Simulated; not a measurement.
**Debugging a many-body input for Sb2S3 (Stibnite)**

What is wrong with this input for Sb2S3 (Stibnite)?

Main program and level: unnamed code; G0W0 on PBE, plane waves, PAW.

**1. Starting point**

The structure is orthorhombic, space group Pnma (No. 62). Conventional cell: a = 11.311 Å, b = 3.839 Å, c = 11.223 Å, α = 90.00°, β = 90.00°, γ = 90.00°. Sb has 6 S at 2.52 to 3.16 Å nearest. Sb has 5 S at 2.46 to 2.85 Å nearest. Nearest to S lie 3 Sb at 2.52 to 2.68 Å. Nearest to S lie 5 Sb at 2.46 to 3.11 Å. S has 3 Sb at 2.54 to 3.16 Å nearest. Farther neighbours and most contacts between anions are not listed.

The cell and positions come from the Crystallography Open Database and are kept as given unless a step says otherwise. Spin-orbit coupling is left out unless a step names it. The default PAW set here is soft_2. Its files were made with PBE.

**2. First try**

input.yaml reads:

```yaml
crystal:
  lattice:
    - [11.311, 0.0, 0.0]
    - [0.0, 3.8389, 0.0]
    - [0.0, 0.0, 11.223]
  atoms:
    - { symbol: Sb, position: [0.47061, 0.25, 0.32595] }
    - { symbol: Sb, position: [0.02939, 0.75, 0.82595] }
    - { symbol: Sb, position: [0.97061, 0.25, 0.17405] }
    - { symbol: Sb, position: [0.52939, 0.75, 0.67405] }
    - { symbol: Sb, position: [0.35059, 0.75, 0.03602] }
    - { symbol: Sb, position: [0.14941, 0.25, 0.53602] }
    - { symbol: Sb, position: [0.85059, 0.75, 0.46398] }
    - { symbol: Sb, position: [0.64941, 0.25, 0.96398] }
    - { symbol: S, position: [0.29214, 0.25, 0.19181] }
    - { symbol: S, position: [0.20786, 0.75, 0.69181] }
    - { symbol: S, position: [0.79214, 0.25, 0.30819] }
    - { symbol: S, position: [0.70786, 0.75, 0.80819] }
    - { symbol: S, position: [0.5498, 0.75, 0.123] }
    - { symbol: S, position: [0.9502, 0.25, 0.623] }
    - { symbol: S, position: [0.0498, 0.75, 0.377] }
    - { symbol: S, position: [0.4502, 0.25, 0.877] }
    - { symbol: S, position: [0.3751, 0.75, 0.4389] }
    - { symbol: S, position: [0.1249, 0.25, 0.9389] }
    - { symbol: S, position: [0.8751, 0.75, 0.0611] }
    - { symbol: S, position: [0.6249, 0.25, 0.5611] }
kpoints:
  mp_grid: { grid: [1, 1, 1] }
hamiltonian:
  xc: pbe
scf:
  occupations: { method: fixed }
gw:
  n_empty_bands: 791
  ecut_chi: 80
  qp_bands: [v4, c4]
  qp_kpoints: band_edges
  screening: { model: contour_deformation }
```

Started as:

```
> dft run input.yaml --threads 3 --pin off --max-ram 92160MiB --backend cuda --events-out ev --progress --plain --runs-dir out --devices 1 --max-vram 13GiB
```

Numbers of over 12 decimals in the logs are rounded to 6 here.

What it wrote:

```text
GPUs: using 1 of 1 available (devices: 1).
Engine: dft, x86_64-unknown-linux-gnu
Pseudopotentials: kind: paw
Pseudopotential: Sb, paw, valence charge 15, recommended cutoff 420 eV (normal), Sb.paw
Pseudopotential: S, paw, valence charge 6, recommended cutoff 420 eV (normal), S.paw
Functional definition: PBE
  parameter kappa = 0.804
  parameter beta = 0.066725
  exchange = pbe_x(kappa = kappa, mu = beta*pi^2/3)
  correlation = pbe_c(beta = beta)
device memory: the entry about to start is reckoned to put 2.3 GiB on a device that reports 34.3 GiB free (of which the cap on the GPU budget leaves the run 13.0 GiB)
GPU FFT provider: cuFFT
GPU libraries: cuBLAS 13.8.2, cuFFT 12.4.0, cuSOLVER 12.3.4
Crystal: 20 atoms, lattice volume = 487.323 Å³
Basis set: ecut = 420 eV, 9525 PW (Γ)
Bands: 116, of which v1, the nominal top of the filled ones, is band 96 counted from 1 (95 counted from 0)
Symmetry: 8 space group operations
Space group: Pnma (ITA 62), of the structure as read, at distance tolerance 7.9e-5 Å
k-points: 1
Non-local potential: Sb, projectors of the file, l = 0: 2, l = 1: 2, l = 2: 2, l = 3: 2
Non-local potential: S, projectors of the file, l = 0: 2, l = 1: 2, l = 2: 2
PAW form: soft (Blöchl's): semilocal exchange-correlation on the pseudo side does not see the compensation charge
PAW one-centre angular grid: Sb, 590 points (default); XC on 64 Gauss nodes
PAW one-centre angular grid: S, 110 points (default); XC on 64 Gauss nodes
Initial density: superposition of atomic densities (neutral atoms: chi_scale 0, normalization atom), corrected by the library's trained network
Initial wavefunctions: pseudopotential atomic-orbital guess
GPU buffer pool allocated for 172800 grid points (all kernels)
GPU transforms: local potential and band sums: pruned to the plane-wave sphere, on 75×25×75
Functional: x = pbe(κ = 0.804, μ = 0.219515), c = pbe(β = 0.066725)
SCF iter   1: F=—  HF=-62681.062352 eV  |F-HF|=—  |Δ(HF+E_count)|=         —  Δρ=1.83e-2  dr2=2.46e0  ethr=1.77e-3  ⟨swp⟩=5.0  Hψ=384  notcnv=0  defer=17
preconditioner: auto → Resta (q_TF=auto, 2.336 Å⁻¹)  ε∞=5.9  [insulator: Δε(μ)=1.400 eV  Ē_g=8.032 eV  n_scr=110 (ndim 8)  ℏωp=17.8 eV  f_vac=0.022  ε∞_Penn≈5.9]
SCF iter   2: F=—  HF=-62680.583798 eV  |F-HF|=—  |Δ(HF+E_count)|=   4.79e-1  Δρ=8.27e-3  dr2=3.72e-1  ethr=1.28e-3  ⟨swp⟩=2.0  Hψ=149  notcnv=0  defer=17
SCF iter   3: F=—  HF=-62680.595260 eV  |F-HF|=—  |Δ(HF+E_count)|=   1.15e-2  Δρ=3.04e-3  dr2=5.83e-2  ethr=1.94e-4  ⟨swp⟩=2.0  Hψ=139  notcnv=0  defer=17
SCF iter   4: F=—  HF=-62680.623497 eV  |F-HF|=—  |Δ(HF+E_count)|=   2.82e-2  Δρ=1.00e-3  dr2=1.01e-2  ethr=3.04e-5  ⟨swp⟩=3.0  Hψ=161  notcnv=0  defer=18
SCF iter   5: F=—  HF=-62680.626107 eV  |F-HF|=—  |Δ(HF+E_count)|=   2.61e-3  Δρ=3.19e-4  dr2=7.87e-4  ethr=5.27e-6  ⟨swp⟩=2.0  Hψ=151  notcnv=0  defer=18
SCF iter   6: F=—  HF=-62680.626577 eV  |F-HF|=—  |Δ(HF+E_count)|=   4.70e-4  Δρ=7.32e-5  dr2=4.12e-5  ethr=4.10e-7  ⟨swp⟩=2.0  Hψ=158  notcnv=0  defer=18
SCF iter   7: F=—  HF=-62680.626625 eV  |F-HF|=—  |Δ(HF+E_count)|=   4.76e-5  Δρ=2.36e-5  dr2=4.18e-6  ethr=2.15e-8  ⟨swp⟩=2.0  Hψ=172  notcnv=0  defer=16
SCF iter   8: F=—  HF=-62680.626629 eV  |F-HF|=—  |Δ(HF+E_count)|=   3.81e-6  Δρ=1.00e-5  dr2=9.87e-7  ethr=2.18e-9  ⟨swp⟩=2.0  Hψ=156  notcnv=0  defer=16
SCF iter   9: F=-62680.626629 eV  HF=-62680.626629 eV  |F-HF|=3.23e-8  |Δ(HF+E_count)|=   3.78e-7  Δρ=2.72e-6  dr2=6.71e-8  ethr=5.21e-11  ⟨swp⟩=10.0  Hψ=554  notcnv=0
SCF 1 converged in 9 iterations: F = -62680.626629 eV  dr2 = 6.71e-8
[...]
device memory: the entry about to start is reckoned to put 2.6 GiB on a device that reports 34.4 GiB free (of which the cap on the GPU budget leaves the run 13.0 GiB)
NSCF: frozen V_eff on 1 k-points
[...]
device memory: the entry about to start is reckoned to put 3.1 GiB on a device that reports 34.4 GiB free (of which the cap on the GPU budget leaves the run 13.0 GiB)
NSCF: frozen V_eff on 1 k-points
G₀W₀ screening: q 1/1
G₀W₀ self-energy: k 1/1
device memory: the entry about to start is reckoned to put 1.5 GiB on a device that reports 34.3 GiB free (of which the cap on the GPU budget leaves the run 13.0 GiB)
NSCF: frozen V_eff on 1 k-points
device memory: the entry about to start is reckoned to put 1.5 GiB on a device that reports 34.3 GiB free (of which the cap on the GPU budget leaves the run 13.0 GiB)
NSCF: frozen V_eff on 1 k-points
device memory: the entry about to start is reckoned to put 1.5 GiB on a device that reports 34.3 GiB free (of which the cap on the GPU budget leaves the run 13.0 GiB)
NSCF: frozen V_eff on 1 k-points
device memory: the entry about to start is reckoned to put 1.5 GiB on a device that reports 34.3 GiB free (of which the cap on the GPU budget leaves the run 13.0 GiB)
NSCF: frozen V_eff on 1 k-points
device memory: the entry about to start is reckoned to put 1.5 GiB on a device that reports 34.4 GiB free (of which the cap on the GPU budget leaves the run 13.0 GiB)
NSCF: frozen V_eff on 1 k-points
device memory: the entry about to start is reckoned to put 1.5 GiB on a device that reports 34.4 GiB free (of which the cap on the GPU budget leaves the run 13.0 GiB)
NSCF: frozen V_eff on 1 k-points
device memory: the entry about to start is reckoned to put 1.5 GiB on a device that reports 34.4 GiB free (of which the cap on the GPU budget leaves the run 13.0 GiB)
NSCF: frozen V_eff on 1 k-points
device memory: the entry about to start is reckoned to put 1.5 GiB on a device that reports 34.4 GiB free (of which the cap on the GPU budget leaves the run 13.0 GiB)
NSCF: frozen V_eff on 1 k-points
SCF converged after 9 iterations
Free energy (F): -62680.626629 eV
Harris-Foulkes:  -62680.626629 eV  (|F-HF|=3.23e-8)
Internal energy: -62680.626629 eV  (E = F + TS)
E sigma→0 (E₀):  -62680.626629 eV
Fermi energy:    7.440336 eV
--- Per-component energies (eV) ---
  E_band       = -1502.004553
  E_kinetic    = 2978.052456
  E_local      = -15956.597661  (includes V_loc(G=0)·N_el)
  E_nonlocal   = 3239.293187
  E_hartree    = 7030.044234
  E_xc         = -2281.332796
  E_vxc        = -1828.465415  (∫ρ·V_xc dr)
  E_paw        = -43796.149960  (= ΣΔE_a)
  E_vpaw       = -3994.377567  (= ΣTr[D̂ρ^β])
  E_aug_tail   = 0.000008  (compensation charges beyond the density's cutoff)
  E_ewald      = -13893.936097
  E_smearing   = -0.000000  (= −TS)
  E_closure    = 0.000000  (closes the sum)
  Σ components = -62680.626629   (vs F -62680.626629, Δ=0.00e0)
--- Band table (eV) ---
  k-point 0: bands = [... 92 lower, 7.2087, 7.2284, 7.2420, 7.4403, 8.7219, 8.9204, 8.9237, 9.1805, ... 16 higher]
--- G₀W₀: contour deformation, 6 samples at zero and on the imaginary axis and 1 off it, 1 q-point, 791 empty bands' worth ---
  eigenvalues of the whole cell's RPA ε∞ on this k-mesh (on a slab, of 1 + 4πα/V) = 13.1788, 21.5735, 28.0176; static W/v taken at q = 0 is 0.012644
  gw.qp_kpoints: band_edges: 1 of 1 stored k-point solved, in 1 pass; an edge of the gap read off the rows below is read off those points alone
    ik  band        ε_KS         Σx   Σc(E_QP)       V_xc       Z   E_QP_lin       E_QP  E_QP is
     0    93      7.2087   -16.7906     1.5166   -15.2142  0.7503     7.1488     7.1489  root
     0    94      7.2284   -16.1769     1.2332   -14.9049  0.7504     7.1895     7.1895  root
     0    95      7.2420   -16.8105     1.7743   -14.9870  0.7459     7.1928     7.1928  root
     0    96      7.4403   -16.8523     1.2445   -15.6111  0.7523     7.4436     7.4436  root
     0    97      8.7219    -9.3670    -3.1766   -12.5742  0.7934     8.7525     8.7525  root
     0    98      8.9204    -9.6616    -3.3791   -13.1305  0.7665     9.0102     9.0102  root
     0    99      8.9237    -9.7838    -3.8458   -13.7880  0.7669     9.0824     9.0821  root
     0   100      9.1805    -9.6467    -3.9405   -13.7383  0.7536     9.3320     9.3317  root
```

The job ended after 11 s (1 × NVIDIA H100 80GB HBM3 (shared by 6 runs) with 3 threads of AMD EPYC 7R13 (Zen 3), shared host; peak memory 1.5 GiB).

Q: What is the fault?

The run ended normally, though the input holds a fault or crude settings.

The fault: G0W0 on a mesh far too coarse. So few points can't sample the density or the screening, and the band edges may lie elsewhere in the zone.

It printed a gap of 1.31 eV, which is an artefact of the settings.

**3. A better input**

G0W0 replaces the xc potential by the self-energy, built once from these orbitals. Only a window of levels is corrected, while the sums run over the empty bands that the input names.

Edit input.yaml of step 2 so:

```diff
@@ -27,3 +27,3 @@
 kpoints:
-  mp_grid: { grid: [1, 1, 1] }
+  mp_grid: { grid: [2, 4, 2] }
 hamiltonian:
@@ -33,4 +33,4 @@
 gw:
-  n_empty_bands: 791
-  ecut_chi: 80
+  n_empty_bands: 676
+  ecut_chi: 72
   qp_bands: [v4, c4]
```

What it wrote:

```text
GPUs: using 1 of 1 available (devices: 1).
[...]
GPU FFT provider: cuFFT
GPU libraries: cuBLAS 13.8.2, cuFFT 12.4.0, cuSOLVER 12.3.4
Crystal: 20 atoms, lattice volume = 487.323 Å³
Basis set: ecut = 420 eV, 9525 PW (Γ)
Bands: 116, of which v1, the nominal top of the filled ones, is band 96 counted from 1 (95 counted from 0)
[... 1 set-up line as in the run before ...]
[...]
k-points: 12 of 16
[...]
GPU buffer pool allocated for 172800 grid points (all kernels)
[...]
SCF iter   1: F=—  HF=-62705.722571 eV  |F-HF|=—  |Δ(HF+E_count)|=         —  Δρ=1.50e-3  dr2=1.30e-2  ethr=1.77e-3  ⟨swp⟩=5.0  Hψ=4650  notcnv=0  defer=200
[...]
SCF iter   7: F=-62705.720585 eV  HF=-62705.720585 eV  |F-HF|=2.90e-8  |Δ(HF+E_count)|=   6.85e-7  Δρ=3.11e-6  dr2=5.23e-8  ethr=5.21e-11  ⟨swp⟩=9.5  Hψ=6480  notcnv=0
SCF 1 converged in 7 iterations: F = -62705.720585 eV  dr2 = 5.23e-8
[...]
0    93      7.0073   -16.8443     1.4866   -15.2551  0.7443     6.9045     6.9047  root
     0    94      7.0150   -17.2164     1.7975   -15.3007  0.7389     6.8967     6.8969  root
     0    95      7.0325   -16.3594     1.2956   -14.9782  0.7460     6.9468     6.9470  root
     0    96      7.2309   -16.7316     1.0399   -15.6880  0.7501     7.2272     7.2272  root
     0    97      8.6399    -9.1339    -3.2121   -12.5720  0.7756     8.8666     8.8659  root
     0    98      8.7838    -9.9640    -3.4629   -13.7968  0.7703     9.1558     9.1536  root
     0    99      8.8051    -9.7670    -3.1582   -13.2050  0.7673     9.0861     9.0849  root
     0   100      9.0274    -9.8915    -3.5008   -13.7675  0.7666     9.4052     9.4026  root
[...]
11    97      9.3136    -9.2608    -3.4536   -13.0219  0.7676     9.6225     9.6210  root
    11    98      9.3136    -9.2608    -3.4536   -13.0219  0.7676     9.6225     9.6210  root
    11    99      9.3136    -9.2608    -3.4536   -13.0219  0.7676     9.6225     9.6210  root
    11   100      9.3136    -9.2608    -3.4536   -13.0219  0.7676     9.6225     9.6210  root
[key lines of the parts left out:]
SCF converged after 7 iterations
Free energy (F): -62705.720585 eV
Fermi energy:    7.230893 eV
```

Wall time 1.7 min (1 × NVIDIA H100 80GB HBM3 (shared by 6 runs) with 3 threads); peak memory 3.6 GiB; 2.8 min of CPU time.

This step gave:

```yaml
bands_summed: 772
rpa_eps_infinity_on_this_mesh_eigenvalues: 8.727, 13.10, 13.40
plane_waves_in_the_screening_matrix: 693
q_points_in_the_mesh: 16
g0w0_gap_on_the_mesh: 1.608 eV
k_of_the_valence_top: 0, 0, 0
k_of_the_conduction_bottom: 0, 0, -0.5
starting_gap_on_the_mesh: 1.310 eV
z_at_the_valence_top: 0.7501
z_at_the_conduction_bottom: 0.7714
least_direct_g0w0_gap_on_the_computed_points: 1.639 eV
```

The gap on the mesh goes from 1.31 eV to 1.61 eV, a correction of +0.30 eV. Between the two edge states, bare exchange in place of the xc potential would open the gap by 4.62 eV, and correlation takes back 4.32 eV.

**4. Outcome**

```yaml
first_try: converged after 11 s
better_run: G0W0 gap on the mesh 1.61 eV (2×4×2 mesh, 676 empty bands, screening to 72 eV)
```

**Reading.** The second run differs in: mesh, empty bands and screening cutoff (eV). Bands and cutoff are finite, so the gap is not at the basis limit. The miss can reach some tenths of an eV and take either sign; the mesh is an error of its own. The 2×4×2 mesh is coarse for this cell (its supercell is 15 Å along the shortest edge). The RPA ε∞ on it, from the PBE start, is 8.73, 13.10 and 13.40; such meshes misread the long-range screening, most where the gap is narrow. The many-body steps are scalar-relativistic: spin-orbit coupling is not in them.

[Paths, hosts, dates, memory and timing lines, banners, echoed tables and standing remarks are left out of the program output.]

[Logs are printed without paths, hosts, clocks, repeated set-up lines and the standing remarks that a program may print on its own settings, such as how far it seeks lower states.]

[Runs of the session that timed out or met a known fault of the program may be left out.]

[Cells called generated may have been cut or substituted from an entry of the Crystallography Open Database or the Materials Project.]

[Hosts, paths, dates, database ids (printed as entryN), source tags and the programs' standing remarks are cut or masked in the printed files.]
